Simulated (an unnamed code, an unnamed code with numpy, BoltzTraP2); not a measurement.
## MgCdTe2: Seebeck coefficient, 600 K against p-type doping, fitted and tested on a withheld row

System: MgCdTe2, 1 Mg, 1 Cd and 2 Te in the cell, space group P-4m2. Cell as run: a = 4.580, b = 4.580, c = 6.436 Å, angles 90.0, 90.0, 90.0°, 4 atoms. From the study “Band extrema and thermoelectric coefficients of MgCdTe2”.

Method: DFT PBEsol, scalar-relativistic, plane waves, PAW (unnamed code). Settings shared by all rows: cutoff 420 eV. At 300 K and 1e18 cm⁻³ the holes give a Lorenz number of 2.14e-8 V²/K², against 1.86e-8 for one parabolic band: non-parabolic or further bands raise it, and so does an edge that the interpolation resolves poorly, so the value is rough. Semilocal functionals usually give gaps that are too small, and light masses that are too light along with them. Spin–orbit coupling is left out, which can shift and split bands of the heavier elements.

Boltzmann transport in rigid bands with a constant relaxation time, without phonon drag. Mean of the diagonal.

The table, with one value held back:

```csv
p-type doping (cm⁻³),"Seebeck coefficient, 600 K (μV/K)"
1.000e17,894.0
1.000e18,695.6
3.000e18,?
1.000e19,497.5
3.000e19,403.5
1.000e20,301.8
3.000e20,212.2
1.000e21,123.8
```

Fit the rows given and predict the Seebeck coefficient, 600 K at p-type doping = 3.000e18 cm⁻³.

**Law.** For a non-degenerate semiconductor the Seebeck coefficient moves by (k/e) ln 10 = 198 μV/K for each decade of carriers, a straight line in log10 n. Only rows with |S| over 200 μV/K (a picked bound, near the onset of degeneracy) and past any maximum of |S| are used. In symbols, S = c0 + c1 log10 n, with Seebeck coefficient, 600 K in μV/K.

**Fit.** Least squares on 6 rows: the means are 18.9923 for log10 n and 500.767 for the value; the sums about the means are Sxx = 8.40871 and Sxy = -1652.88. So c1 = Sxy/Sxx = -196.567 and c0 = 500.767 − c1 × 18.9923 = 4234.04.

```csv
p-type doping (cm⁻³),log10 n,computed,fit,computed − fit
1.000e17,17,894.0,892.40,1.60
1.000e18,18,695.6,695.83,-0.23
1.000e19,19,497.5,499.27,-1.77
3.000e19,19.477,403.5,405.50,-2.00
1.000e20,20,301.8,302.70,-0.90
3.000e20,20.477,212.2,208.94,3.26
```

The slope is -197 μV/K a decade, 99 % of the non-degenerate 198.

**Prediction.** At p-type doping = 3.000e18 cm⁻³, log10 n = 18.477, so the law predicts 602.07 μV/K. The computed value is 601.0 μV/K, 1.07 below the prediction (0.2 % of it). The row lies between fitted rows, so this is an interpolation. The miss is smaller than the rms residual of the fit, 1.88.

Wall times in the study that this comes from, which may hold more runs than are used here (unnamed code, PBEsol, MgCdTe2, 4 atoms, cutoff 420 eV), all on 2 threads of AMD EPYC 9R45 (Zen 5), shared host:

| run | k-mesh | dense mesh | runs | wall time |
| --- | --- | --- | --- | --- |
| SCF | 4×4×4 | – | 1 | 1.1 s |
| cell relaxation | 6×6×4 | – | 2 | 6.9 to 9.1 s each |
| SCF | 6×6×4 | – | 1 | 1.7 s |
| SCF, dense-mesh levels and bands, from a saved state | 6×6×4 | 12×12×10 | 1 | 12 s |
| SCF and states at listed k-points, from a saved state | 6×6×4 | – | 1 | 13 s |

[Launcher and loader lines and one remark on files are left out of these logs.]

[Logs are printed without paths, hosts, clocks, repeated set-up lines and the standing remarks that a program may print on its own settings, such as how far it seeks lower states.]

[Hosts, paths, dates, database ids (printed as entryN), source tags and the programs' standing remarks are cut or masked in the printed files.]
